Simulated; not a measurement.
# V_Ca (−1) in a 54-atom cell of CaO (Fm-3m), part 2 of 2

One charge state (−1) of a vacancy in CaO (Fm-3m), run in a cell of 54 host atoms with 1 Ca taken out.

Plane-wave PAW DFT, r2SCAN; relaxation and single points of a defect supercell at fixed charge in a uniform background.

So far: The starting structure; Relaxing the atoms, r2SCAN.

### 2. Relaxing the atoms, r2SCAN (continued)

Level of this step: plane-wave PAW DFT, r2SCAN; relaxation of all atoms of a defect supercell at fixed charge in a uniform background; PAW set soft_1.

Step by step:

```csv
step,energy less that of the first step (eV),largest force component (eV/Å)
1,0.0000,1.8738
2,-1.8015,0.4138
3,-1.9781,0.0743
4,-1.9811,0.0517
5,-1.9811,0.0756
6,-1.9823,0.0039
7,-1.9823,0.0039
8,-1.9824,0.0031
9,-1.9824,0.0042
10,-1.9824,0.0061
```

The atoms that moved most (Å, from the sites as typed, ahead of the random displacement, the mean shift of all atoms taken out):

```csv
atom,dx,dy,dz,length
O32,0.000,-0.159,-0.003,0.159
O50,0.000,0.001,0.158,0.158
O28,-0.001,-0.002,-0.157,0.157
O46,0.000,0.157,0.003,0.157
O34,0.157,0.000,0.002,0.157
O44,-0.156,0.000,-0.002,0.156
Ca47,0.000,-0.052,0.042,0.067
Ca37,0.000,0.052,-0.042,0.067
```

The largest force component ends at 0.0061 eV/Å, within the tolerance of 0.02 eV/Å. The energy fell by 1.98 eV, counted from the randomly displaced start.

Neighbours of the ideal centre at the end:

```csv
atom,distance (Å)
O32,2.515
O44,2.517
O50,2.518
O34,2.519
O28,2.520
O46,2.524
Ca37,3.269
Ca33,3.273
Ca13,3.273
Ca39,3.275
Ca49,3.275
Ca21,3.275
Ca35,3.276
Ca45,3.276
Ca47,3.277
Ca15,3.278
```

### 3. Single point

The relaxed structure is kept and the sampling changed to a 2×2×2 shifted mesh. This run also reports how far each state near the gap is spread, and the spin density at the nuclei.

The sampling is now a 2×2×2 shifted mesh.

qm1_M1.point/input.yaml reads:

```yaml
crystal:
  checkpoint: "../qm1_M1.relax.run"
  host: checkpoint
total_charge: -1
basis:
  ecutwfc: 500
  xc_grid: 2
hamiltonian:
  xc: r2scan
  pseudopotentials: { kind: paw, paw: { folder: soft_1 } }
kpoints:
  mp_grid: { grid: [2, 2, 2], shift: [0.5, 0.5, 0.5] }
magnetization:
  spin_polarized: true
  initial_magnetization: 1
  spin_locking: { lock_magnetization: hard }
scf:
  occupations: { method: fermi_dirac, width: 0.01 }
  max_iter: 60
output:
  forces: true
  eigenvalues: true
  charged_corrections:
    epsilon: 3.85
    static_epsilon: 16.67
    defect_position: [0.666667, 0.666667, 0.333333]
  eigenstates: { localisation: true }
  populations: true
  efg: {}
checkpoint:
  read: "../qm1_M1.relax.run"
  write: "../qm1_M1.point.run"
  compress: false
  write_wavefunctions: false
  write_every: 100000
```

On the command line:

```bash
$ dft run input.yaml --threads 4 --pin off --max-ram 15073MiB --backend cpu --events-out ev --progress --plain --runs-dir out
```

Numbers of over 12 decimals in the logs are rounded to 6 here.

Log:

```text
[...]
crystal.checkpoint: the structure is that of <dir>, a `relax` run, at its step 10: its result, under r2scan at a charge of -1 e; 53 atoms read, 0 with a starting moment; crystal.structure_sha256 for this input is
[...]
Crystal: 53 atoms, lattice volume = 711.349 Å³
Basis set: ecut = 500 eV, 18149 PW (Γ), exchange–correlation on 150×150×150 points (8 copies of the dense FFT grid, shifted against one another)
Bands: 265, of which v1, the nominal top of the filled ones, is band 212 counted from 1 (211 counted from 0)
Symmetry: 1 space group operations
[...]
k-points: 4 of 8 (time reversal used)
[...]
Stability of the state it starts from, as read at its close in the collinear treatment: not read, because the mixer in use, unlike msr1, does not test its closes by its own steps (another_mixer); its run was given moments
Starting moments: Σ|m| = 1 μB on 53 of 53 sites; this step starts from the density that it was given
[...]
SCF iter  15: F=-62801.508063 eV  HF=-62801.508063 eV  |F-HF|=1.23e-9  |Δ(HF+E_count)|=   4.47e-9  Δρ=3.72e-7 (↑3.25e-7 ↓3.72e-7)  dr2=2.52e-9  dr2_τ=4.17e-11  dr2_m=4.17e-11  M=1.000 μB ∫|m|=1.195 μB  ethr=2.19e-12  ⟨swp⟩=2.1  Hψ=3717  notcnv=0
SCF 1 converged in 15 iterations: F = -62801.508063 eV  dr2 = 2.52e-9
[...]
this state was not tested for a lower state beside it, because the mixer in use, unlike msr1, does not test its closes by its own steps (another_mixer; see scf.mixing.algorithm and scf.lower_state_search)
SCF converged after 15 iterations
Magnetization: 1.0000 μB (212.0000 up, 211.0000 down)
Absolute magnetization: 1.1973 μB (∫|ρ↑−ρ↓|, with the PAW one-centre terms)
[...]
Per-site moments (μB) at R_I (Å): [(7.150614038822836e-5, 0.912900), (0.024475, 0.973382), (-0.000515398, 0.972954), [... 50 left out ...]
Free energy (F): -62801.508063 eV
[...]
Internal energy: -62801.502638 eV  (E = F + TS)
E sigma→0 (E₀):  -62801.505351 eV
Entropy (-TS):   -0.005425 eV (-0.102 meV/atom)
Fermi energy:    7.505905 (↑ 9.747720, ↓ 7.505905) eV
[...]
--- Forces (eV/Å), atoms counted from 1 ---
  atom   1  Ca     0.02299293     0.03627877     0.09252417
  atom   2  O     -0.01627489    -0.00413267     0.00889188
  [... 10 atoms left out ...]
  atom  13  Ca    -0.09635196    -0.00250631    -0.03139810
  [... 14 atoms left out ...]
  atom  28  O      0.01609640     0.02487442     0.02507583
  [... 3 atoms left out ...]
  atom  32  O     -0.00306446     0.05012289     0.03012800
  atom  33  Ca    -0.00369056    -0.09875238     0.01539270
  atom  34  O     -0.04693496     0.00193619    -0.02648457
  [... 2 atoms left out ...]
  atom  37  Ca     0.00074583    -0.08673031    -0.01944723
  [... 1 atom left out ...]
  atom  39  Ca     0.10928253     0.00183300    -0.02807923
  [... 4 atoms left out ...]
  atom  44  O      0.04410436    -0.00056635     0.02371836
  [... 1 atom left out ...]
  atom  46  O      0.00192979    -0.04591185    -0.03134289
  [... 3 atoms left out ...]
  atom  50  O     -0.01543662    -0.02370447    -0.02743306
  [... 3 atoms left out ...]
  max |Σ_I F_I| component: 2.11e-2 eV/Å
--- PAW observables at the nuclei: V_zz in 10²¹ V/m², potentials from the cell's mean, atoms counted from 1 ---
  [... 24 lines on atoms farther from the defect left out ...]
  atom  13  Ca V_zz =    -0.920211   η = 0.3659   by run symmetry: allowed
            electrostatic potential = -2217.083650 V   contact ρ = 41614.179857 e/Å³   contact ρ_s (e/Å³): all electrons -0.035457, valence -0.037025
  [... 28 lines on atoms farther from the defect left out ...]
  atom  28  O  V_zz =    +1.176218   η = 0.3188   by run symmetry: allowed
[...]
atom  32  O  V_zz =    +2.061905   η = 0.1603   by run symmetry: allowed
[...]
atom  33  Ca V_zz =    -0.959154   η = 0.2817   by run symmetry: allowed
[...]
atom  34  O  V_zz =    +2.316280   η = 0.1403   by run symmetry: allowed
[...]
atom  37  Ca V_zz =    -0.923382   η = 0.3657   by run symmetry: allowed
[...]
atom  39  Ca V_zz =    -0.935782   η = 0.3418   by run symmetry: allowed
[...]
atom  44  O  V_zz =    +2.333228   η = 0.1394   by run symmetry: allowed
[...]
atom  46  O  V_zz =    +2.068953   η = 0.1600   by run symmetry: allowed
[...]
atom  50  O  V_zz =    +1.173605   η = 0.3200   by run symmetry: allowed
[...]
--- Charged-cell corrections in eV (Makov–Payne, q = -1.000 e, ε = 3.850 of the electrons, 16.670 with the ions) ---
[...]
E_corr1          = +0.605071  (monopole, q²α_M/2εL)
  F Makov-Payne    = n/a  (the rows are of the electrons' constant alone; dft place-levels tells what screens the charge)
[...]
--- Band table (eV; the first three rows and the last of 8) ---
[...]
[... further k-points left out ...]
--- Löwdin populations: 53 sites ---
  site symbol       q [e]    m [muB]
     0     Ca      8.3299    -0.0012
     1      O      7.3617     0.0257
  [... 10 atoms left out ...]
    12     Ca      8.3247    -0.0016
  [... 14 atoms left out ...]
    27      O      7.3330     0.0907
  [... 3 atoms left out ...]
    31      O      7.3136     0.1247
    32     Ca      8.3247    -0.0017
    33      O      7.3084     0.1338
  [... 2 atoms left out ...]
    36     Ca      8.3249    -0.0016
  [... 1 atom left out ...]
    38     Ca      8.3246    -0.0018
  [... 4 atoms left out ...]
    43      O      7.3080     0.1344
  [... 1 atom left out ...]
    45      O      7.3134     0.1250
  [... 3 atoms left out ...]
    49      O      7.3330     0.0906
  [... 3 atoms left out ...]
  spilling = 0.018564 (of n_electrons = 423.000000)
```

Wall time 3.8 min (4 threads of Arm Neoverse V2, shared host); peak memory 5 GiB; 15 min of CPU time.

Under r2SCAN at a 2×2×2 shifted mesh the largest force component on this structure is 0.11 eV/Å, so it isn't at rest in these settings.

From eigenstates.tsv, first k-point; energies on the run's zero. The participation number counts the atoms that a state is spread over, of 53; bands count from 0.

```csv
spin,band,energy (eV),occupation,participation,largest share on,share
down,204,7.186,1.00,19.6,O28,0.11
down,205,7.192,1.00,18.9,O34,0.10
down,206,7.212,1.00,20.6,O12,0.06
down,207,7.329,1.00,19.6,O50,0.12
down,208,7.330,1.00,21.0,O28,0.10
down,209,7.343,1.00,15.1,O44,0.13
down,210,7.548,0.01,14.0,O28,0.15
down,211,7.564,0.00,12.5,O44,0.14
down,212,12.308,0.00,43.0,Ca5,0.04
down,213,12.344,0.00,42.3,Ca5,0.03
down,214,12.358,0.00,42.9,Ca9,0.03
up,206,7.117,1.00,22.6,O34,0.06
up,207,7.128,1.00,20.9,O12,0.06
up,208,7.142,1.00,14.8,O50,0.16
up,209,7.252,1.00,29.6,O28,0.05
up,210,7.381,1.00,29.3,O14,0.04
up,211,7.390,1.00,28.2,O50,0.06
up,212,12.308,0.00,43.0,Ca5,0.04
up,213,12.344,0.00,42.4,Ca5,0.03
up,214,12.359,0.00,42.9,Ca9,0.03
up,215,12.875,0.00,41.8,Ca29,0.04
up,216,12.881,0.00,41.8,Ca23,0.04
```

Valence electrons by atom (Löwdin), nearest atoms first, with the excess over far atoms of the same element, which can also hold differences between inequivalent host sites (the log counts sites from 0):

```csv
atom,distance from the centre (Å),electrons,excess
O32,2.52,7.314,-0.047
O44,2.52,7.308,-0.053
O50,2.52,7.333,-0.028
O34,2.52,7.308,-0.053
O28,2.52,7.333,-0.028
O46,2.52,7.313,-0.048
Ca37,3.27,8.325,-0.005
Ca33,3.27,8.325,-0.006
```

The largest moments in the atoms' spheres: O44 0.12, O34 0.12, O46 0.11, O32 0.11, O6 0.09, O28 0.08 μB.

Contact couplings A = (2/3) μ0 ge μB gN μN ρs / (2S h), for each element's most abundant magnetic isotope:

```csv
atom,isotope,distance from the centre (Å),contact spin density (e/Å³),A (MHz)
O44,17O,2.52,0.115,-10.3
O34,17O,2.52,0.115,-10.3
O46,17O,2.52,0.107,-9.6
O32,17O,2.52,0.106,-9.6
O6,17O,7.08,0.0845,-7.6
O28,17O,2.52,0.0760,-6.8
O50,17O,2.52,0.0759,-6.8
O48,17O,5.28,0.0216,-1.9
O36,17O,5.28,0.0216,-1.9
O2,17O,5.28,0.0214,-1.9
```

From the caveats of place-levels on the r2SCAN run of this state at a 2×2×2 shifted mesh, each cut to its opening words:

- charge −1 (1 μB): it parts from the run at its places by a charge that spreads by about 3.4 Å along one vector (1.4 Å or more is wide), by its potential at epsilon 3.85, taken [...]
- charge −1 (1 μB): its alignment with the host at atomic sites is doubtful: the cell is too small to show whether the defect's potential has decayed: take a larger one
- charge −1 (1 μB): flagged: stability check not made

### 4. Outcome

* charge: −1
* total moment: 1.00 μB, locked in the input
* energy gained in the first finished relaxation of this state as set up: 1.98 eV, from the randomly displaced start
* largest displacement from the ideal sites: 0.16 Å
* atoms nearest to the centre: O 2.52, O 2.52, O 2.52, O 2.52, O 2.52, O 2.52 Å
* states at the filling edge: filled in part
* largest moment in an atom's sphere: 0.12 μB on O44; 3 others come within a tenth of that

In words: At charge −1 the cell relaxes by 1.98 eV from its start (a figure that depends in part on that start) in its first finished relaxation; after the last one (r2SCAN) atoms stand up to 0.16 Å from the ideal sites. place-levels (r2SCAN) holds charge −1 at 1 μB, and puts (0/−1) at 0.12 eV and (−1/−2) at 0.40 eV above the valence top, with a gap of 4.18 eV. The energy fell by 1.982 eV from the randomly displaced start; against the sites as typed, O32 ends farthest off, by 0.16 Å, once the mean shift is taken out. Against a neutral run at the same places, place-levels reads the difference in charge as wide (3.39 Å where it is widest against the cell, wide from 1.42 Å); the carrier so read can be that of either run. Under r2SCAN at a 2×2×2 shifted mesh, some levels at the filling edge are filled in part, under a smearing of 0.01 eV. Under r2SCAN the spin or a carrier reads as spread out; as far as it is, those hyperfine couplings shrink as the cell grows and aren't those of a centre alone. Limits: r2SCAN makes the gap too small and tends to spread out bound carriers; force components of up to 0.11 eV/Å remain in a run at the final settings.

[Logs are printed without paths, hosts, clocks, repeated set-up lines and the standing remarks that a program may print on its own settings, such as how far it seeks lower states.]

[Hosts, paths, dates, database ids (printed as entryN), source tags and the programs' standing remarks are cut or masked in the printed files.]

[A defect's name tells the site on which it was built; relaxed atoms can leave that site.]

[For some hosts the program warned that the k-mesh of the response run may be too coarse for force constants and the static dielectric constant; such warnings are not shown here.]
